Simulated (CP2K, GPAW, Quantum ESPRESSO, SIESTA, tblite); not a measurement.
# Glassy nearly rigid 61SiO2-11SrO-15BaO-13ZnO (mol %) at 1500 K (120 atoms): one structure in several programs

How near do other programs and methods come to a plane-wave reference for glassy nearly rigid 61SiO2-11SrO-15BaO-13ZnO (mol %) at 1500 K (120 atoms)? A plane-wave run serves as the reference.

Program: Quantum ESPRESSO 7.5. Level of theory: Kohn-Sham DFT, PBE, SSSP efficiency 1.3.0 pseudopotentials, plane waves. Results are calculated unless marked as measured.

### 1. Set-up

The cell holds 120 atoms: 28 Si, 5 Sr, 7 Ba, 6 Zn and 74 O. Cell: a = 12.268 Å, b = 12.268 Å, c = 12.268 Å, α = 90.0°, β = 90.0°, γ = 90.0°. 120 atoms (28 Si, 5 Sr, 7 Ba, 6 Zn, 74 O) placed at random at 3.38 g/cm³, melted at 4000 K for 10 ps at fixed volume with the Morse and Coulomb pair potential with partial charges (Pedone, Malavasi, Menziani, Cormack and Segre, J. Phys. Chem. B 110, 11780 (2006)). Snapshot at the end of a hold of 10 ps at 1500 K and fixed volume. Then every atom was moved at random, 0.02 Å r.m.s. a Cartesian component.

### 2. Plane-wave reference

Contents of pw.in:

```
&control
  calculation = 'scf'
  pseudo_dir = './pseudo'
  outdir = './tmp'
  disk_io = 'none'
  tprnfor = .true.
  tstress = .true.
/
&system
  ibrav = 0
  nat = 120
  ntyp = 5
  ecutwfc = 60
  ecutrho = 480
  nosym = .true.
  occupations = 'smearing'
  smearing = 'fd'
  degauss = 0.003675
/
&electrons
  conv_thr = 6.0e-07
  electron_maxstep = 100
  mixing_beta = 0.4
  mixing_mode = 'plain'
  diagonalization = 'david'
/
ATOMIC_SPECIES
Si 28.085 Si.upf
Sr 87.620 Sr.upf
Ba 137.327 Ba.upf
Zn 65.380 Zn.upf
O 15.999 O.upf
CELL_PARAMETERS angstrom
12.26840 0.00000 0.00000
0.00000 12.26840 0.00000
0.00000 0.00000 12.26840
ATOMIC_POSITIONS crystal
Si 0.59358 0.55171 0.03821
Si 0.17641 0.52288 0.28398
Si 0.77041 0.07123 0.48977
Si 0.06041 0.73552 0.62147
Si 0.04584 0.91698 0.79537
Si 0.51568 0.10357 0.08238
Si 0.25322 0.37098 0.86594
Si 0.27167 0.76321 0.88379
Si 0.20970 0.56068 0.01117
Si 0.48086 0.94300 0.88622
Si 0.01507 0.32714 0.78335
Si 0.97449 0.09519 0.67538
[... 104 atom lines left out ...]
O 0.62898 0.27558 0.74608
O 0.35167 0.22381 0.37592
O 0.18356 0.53834 0.14591
O 0.12655 0.61582 0.65764
K_POINTS gamma
```

On the command line:

```bash
> OMP_NUM_THREADS=1 mpirun -np 4 pw.x -in pw.in > output.txt
```

Log:

```text
Program PWSCF
     gamma-point specific algorithms are used
     one sub-group per band group will be used
     scalapack distributed-memory algorithm (size of sub-group:  2*  2 procs)
     Parallelization info
     sticks:   dense  smooth     PW     G-vecs:    dense   smooth      PW
     Min        5132    2564    639               553308   195564   24388
     Max        5134    2568    642               553317   195568   24398
     Sum       20533   10261   2561              2213253   782263   97569
     bravais-lattice index     =            0
     lattice parameter (alat)  =      23.1839  a.u.
     unit-cell volume          =   12461.2148 (a.u.)^3
     number of atoms/cell      =          120
     number of atomic types    =            5
     number of electrons       =       796.00
[... lines left out ...]
     scf convergence threshold =      6.0E-07
[... lines left out ...]
     number of k points=     1  Fermi-Dirac smearing, width (Ry)=  0.0037
[... lines left out ...]
     total energy              =   -9577.67376417 Ry
[... lines left out ...]
     total energy              =   -9586.06873714 Ry
[... lines left out ...]
     total energy              =   -9586.18821052 Ry
[... lines left out ...]
     total energy              =   -9586.25454556 Ry
[... lines left out ...]
     total energy              =   -9586.25454556 Ry
[... lines left out ...]
   -30.5867 -30.1650 -29.5765 -28.8524 -28.4849 -22.2463 -21.9562 -21.5253
[...]
11.3189  11.3510  11.3680  11.4157  11.4272  11.4578  11.5115  11.5650
    11.5860  11.6038  11.6764  11.7194  11.7593  11.7795  11.8174  11.8329
    11.8397  11.9039  11.9139  11.9369  11.9659  12.0301
     the Fermi energy is     6.3094 ev
!    total energy              =   -9586.25454554 Ry
     estimated scf accuracy    <       0.00000024 Ry
     smearing contrib. (-TS)   =      -0.00000027 Ry
     internal energy E=F+TS    =   -9586.25454528 Ry
     The total energy is F=E-TS. E is the sum of the following terms:
     one-electron contribution =   -5313.48627609 Ry
     hartree contribution      =    3048.88272602 Ry
     xc contribution           =   -1224.14514853 Ry
     ewald contribution        =   -2769.58953925 Ry
     one-center paw contrib.   =   -3327.91630743 Ry
     convergence has been achieved in  24 iterations
     negative rho (up, down):  3.299E-01 0.000E+00
     Forces acting on atoms (cartesian axes, Ry/au):
     atom    1 type  1   force =    -0.04776880   -0.03696544    0.08421641
     atom    2 type  1   force =     0.16004099   -0.20537701   -0.19910853
     atom    3 type  1   force =     0.09604110   -0.15703361    0.28956890
[...]
atom  119 type  5   force =     0.01437034    0.00458847    0.03222609
     atom  120 type  5   force =     0.07035274   -0.02341650    0.01896455
     Total force =     2.532386     Total SCF correction =     0.000187
     Computing stress (Cartesian axis) and pressure
     negative rho (up, down):  3.299E-01 0.000E+00
          total   stress  (Ry/bohr**3)                   (kbar)     P=       67.25
   0.00044080   0.00008506   0.00012086           64.84       12.51       17.78
   0.00008506   0.00045910   0.00004949           12.51       67.54        7.28
   0.00012086   0.00004949   0.00047150           17.78        7.28       69.36
     Message from routine punch:
     Nothing written, as per user request (disk_io='none')
```

Elapsed: 17 min, on 4 MPI ranks of Arm Neoverse V1, shared host; peak memory 6.7 GiB; 70 min of CPU time.

Banners, paths, timers and routine set-up lines are dropped from the logs unmarked, and long logs keep their key lines alone; longer cuts are marked.

Numbers from this run:

| Property | Result |
| --- | --- |
| r.m.s. force component | 3.432 eV/Å |
| longest force | 24.21 eV/Å |
| pressure | 6.725 GPa |
| gap (highest filled to lowest empty level) | 1.362 eV |

### 3. The ladder

The programs:
- CP2K 2026.2: Gaussian basis with GTH pseudopotentials and a plane-wave density; labels give functional, basis (MOLOPT sets; SR short-range, UZH the newer set with its own potentials), grid cutoff/relative cutoff and solver (OT: orbital transformation; TRS4, TC2, SIGN: linear-scaling purification with its sparsity filter), or its built-in tight binding.
- GPAW 26.7.0: PAW with atomic orbitals (LCAO), plane waves or a real-space grid of spacing h.
- SIESTA 5.4.2: numerical atomic orbitals, whose automatically made sets are far from complete, with PseudoDojo norm-conserving potentials that we converted to its format (checked against plane waves on the same files for H, C, O, Si, Ge and Ca alone); labels give functional, basis size, energy shift and mesh cutoff.
- tblite 0.8.0: extended tight binding, driven from Python.

All use the same cell and atoms; the electronic-structure runs use the same k-mesh, and an electronic temperature of 580 K (0.05 eV) where levels are smeared.

Differences are against the plane-wave reference, forces as r.m.s. over components; share is that over the reference's r.m.s. force, slope the least-squares factor from reference forces to these. Total energies of different programs have different zeros and aren't compared.

```csv
run,"Δ force, r.m.s. (meV/Å)",share (%),slope,Δ pressure (GPa),Δ gap (eV),cores,CPU time,memory (GiB)
reference,-,-,-,-,-,4,70 min,6.7
"CP2K PBE+D3, DZVP-MOLOPT-SR, 800/50 Ry, OT DIIS",220,6.43,0.955,-1.09,-0.189,4,-,-
"CP2K PBE, DZVP-MOLOPT-SR, 800/50 Ry, TRS4 filter 1e-04, SCF 1e-05 (coarse)",243,7.07,0.952,-0.0657,-,4,-,-
"CP2K PBE, DZVP-MOLOPT-SR, 800/50 Ry, TRS4 filter 1e-06, SCF 1e-06",219,6.39,0.953,-0.0341,-,4,-,-
"CP2K PBE, DZVP-MOLOPT-SR, 800/50 Ry, TRS4 filter 1e-07, SCF 1e-07",222,6.47,0.954,-0.0137,-,4,-,-
"CP2K PBE, DZVP-MOLOPT-SR, 800/50 Ry, diagonalisation",223,6.51,0.954,-0.0073,-0.189,4,-,-
"CP2K PBE, SZV-MOLOPT-SR, 800/50 Ry, OT DIIS (coarse)",1367,39.8,1.252,19.5,-1.36,2,-,-
"GPAW PBE, LCAO dzp, h 0.18 Å",417,12.1,1.087,-,-0.137,2,-,-
"GPAW revPBE, LCAO dzp, h 0.18 Å",459,13.4,1.098,-,-0.0184,2,-,-
"SIESTA PBE, DZ, shift 0.01 Ry, mesh 500 Ry (coarse)",1212,35.3,1.231,9.11,-0.798,2,-,-
"SIESTA PBE, DZP, shift 0.01 Ry, mesh 500 Ry",272,7.93,1.033,1.31,-0.502,4,-,-
"SIESTA PBE, DZP, shift 0.01 Ry, mesh 700 Ry",272,7.93,1.033,1.32,-0.502,4,-,-
"SIESTA PBE, SZ, shift 0.02 Ry, mesh 500 Ry (coarse)",1294,37.7,1.258,7.63,-,1,-,-
"SIESTA PBE, SZP, shift 0.01 Ry, mesh 500 Ry (coarse)",753,22.0,1.171,5.12,-0.612,2,-,-
tblite GFN1-xTB,910,26.5,1.044,-16.4,-,1,-,-
```

Rows marked coarse were listed beforehand as settings not expected to be converged; some can still land near the reference.

CPU time is summed over cores on a shared host, where runs went side by side, so it is rough. Memory under MPI is the largest rank's times the ranks.

Left out of the table, since they converged to an unphysical state: CP2K GFN1-xTB, OT DIIS (forces off by up to 59 eV/Å).

Runs without a result: SIESTA PBE, SZ, shift 0.02 Ry, mesh 500 Ry, order-N, radius 6.5 Å, eta -1.27 eV (stopped at the start: stopping program Stopping Program from Node:    3).

Mean charges by element (e), by run and scheme:

```csv
run,scheme,Si,Sr,Ba,Zn,O
"CP2K PBE+D3, DZVP-MOLOPT-SR, 800/50 Ry, OT DIIS",Mulliken,+0.71,+1.29,+1.48,+0.73,-0.56
"CP2K PBE+D3, DZVP-MOLOPT-SR, 800/50 Ry, OT DIIS",Hirshfeld,+0.48,+0.62,+0.57,+0.57,-0.32
"CP2K PBE, DZVP-MOLOPT-SR, 800/50 Ry, TRS4 filter 1e-06, SCF 1e-06",Mulliken,+0.71,+1.29,+1.48,+0.73,-0.56
"CP2K PBE, DZVP-MOLOPT-SR, 800/50 Ry, TRS4 filter 1e-07, SCF 1e-07",Mulliken,+0.71,+1.29,+1.48,+0.73,-0.56
"CP2K PBE, DZVP-MOLOPT-SR, 800/50 Ry, diagonalisation",Mulliken,+0.71,+1.29,+1.48,+0.73,-0.56
"CP2K PBE, DZVP-MOLOPT-SR, 800/50 Ry, diagonalisation",Hirshfeld,+0.48,+0.62,+0.57,+0.57,-0.32
"SIESTA PBE, DZP, shift 0.01 Ry, mesh 500 Ry",Hirshfeld,+0.34,+0.63,+0.57,+0.88,-0.30
"SIESTA PBE, DZP, shift 0.01 Ry, mesh 700 Ry",Hirshfeld,+0.34,+0.63,+0.57,+0.88,-0.30
tblite GFN1-xTB,Mulliken,+0.94,+1.03,+1.38,+1.11,-0.65
```

Within one program, basis, potentials and functional, energies share a zero. Each run against its twin at the usual cutoff or grid and solver:

```csv
run,twin,Δ energy (meV/atom),"Δ force, r.m.s. (meV/Å)"
"CP2K PBE, DZVP-MOLOPT-SR, 800/50 Ry, TRS4 filter 1e-04, SCF 1e-05","DZVP-MOLOPT-SR, 800/50 Ry, diagonalisation",1.69,109
"CP2K PBE, DZVP-MOLOPT-SR, 800/50 Ry, TRS4 filter 1e-06, SCF 1e-06","DZVP-MOLOPT-SR, 800/50 Ry, diagonalisation",0.169,40.0
"CP2K PBE, DZVP-MOLOPT-SR, 800/50 Ry, TRS4 filter 1e-07, SCF 1e-07","DZVP-MOLOPT-SR, 800/50 Ry, diagonalisation",0.0178,13.7
"SIESTA PBE, DZP, shift 0.01 Ry, mesh 700 Ry","DZP, shift 0.01 Ry, mesh 500 Ry",-0.0785,1.19
```

### 4. What came out

- reference r.m.s. force component: 3.43 eV/Å
- nearest in forces: a tie at 6.4 % of 2 runs: CP2K PBE+D3, DZVP-MOLOPT-SR, 800/50 Ry, OT DIIS; CP2K PBE, DZVP-MOLOPT-SR, 800/50 Ry, TRS4 filter 1e-06, SCF 1e-06
- farthest in forces: CP2K PBE, SZV-MOLOPT-SR, 800/50 Ry, OT DIIS (coarse), 40 %

**Reading.** The PBE runs in local orbitals, coarse settings apart, differ by 6.4 % (CP2K PBE, DZVP-MOLOPT-SR, 800/50 Ry, TRS4 filter 1e-06, SCF 1e-06) to 12 % (GPAW PBE, LCAO dzp, h 0.18 Å); basis, grid and potentials can all enter. Tight binding differs by 27 % (tblite GFN1-xTB); it is another model, with fitted parameters of its own, and the xTB methods hold dispersion. Rows with another functional or a dispersion term differ by 6.4 % (CP2K PBE+D3, DZVP-MOLOPT-SR, 800/50 Ry, OT DIIS) to 13 % (GPAW revPBE, LCAO dzp, h 0.18 Å), which mixes the change of model with differences of basis and potentials. tblite GFN1-xTB needed 117 SCF steps. Runs with settings chosen to be coarse differ by 7.1 % (CP2K PBE, DZVP-MOLOPT-SR, 800/50 Ry, TRS4 filter 1e-04, SCF 1e-05) to 40 % (CP2K PBE, SZV-MOLOPT-SR, 800/50 Ry, OT DIIS), their programs' other errors included. SIESTA PBE, SZ, shift 0.02 Ry, mesh 500 Ry stiffens the forces by a factor of 1.26 while following their directions (correlation 0.977); the slopes of the 5 SIESTA runs lie between 1.03 and 1.26. At the same functional, gaps differ from the reference's 1.36 eV by between -1.36 and -0.14 eV. In pressure, CP2K PBE, SZV-MOLOPT-SR, 800/50 Ry, OT DIIS misses by +19.5 GPa, at the same functional. Charges hang on model, scheme and program or settings: among these rows the mean for Ba runs from +0.57 to +1.48 e. With TRS4, tightening the sparsity filter from 1e-04 to 1e-07, and the SCF threshold with it, takes the force difference from the cubic solver from 109 to 14 meV/Å. In the reference: filled and empty levels are parted by 1.36 eV (on the run's k-points); a semilocal functional tends to put such gaps too low. In a disordered cell it changes from sample to sample, and tail or defect levels can set it. Periodic xTB results under one method name differ between programs and library versions. The potentials hold different valence shells: 796 electrons in the reference, 748 in CP2K with SZV-MOLOPT-SR and 748 in GPAW; this bears on differences. The reference's pressure holds the uncorrected Pulay stress of its 60 Ry basis, so small pressure differences, and their order, may be the reference's own error. The frame stands for 1500 K, but pressures are static and levels are smeared at 580 K. The network of bonds at the start is that of the classical potential that made the cell, and needn't be the one that DFT or experiment would give. The electronic-structure runs sample only Γ, in a cell whose shortest periodic width is 12 Å. Spin–orbit coupling is left out, which matters for the levels of the heavy elements.

[Also dropped from logs without a mark: logging warnings of Python, and SIESTA's first energy breakdown and zero terms.]

[Logs are printed without paths, hosts, clocks, repeated set-up lines and the standing remarks that a program may print on its own settings, such as how far it seeks lower states.]

[Hosts, paths, dates, database ids (printed as entryN), source tags and the programs' standing remarks are cut or masked in the printed files.]
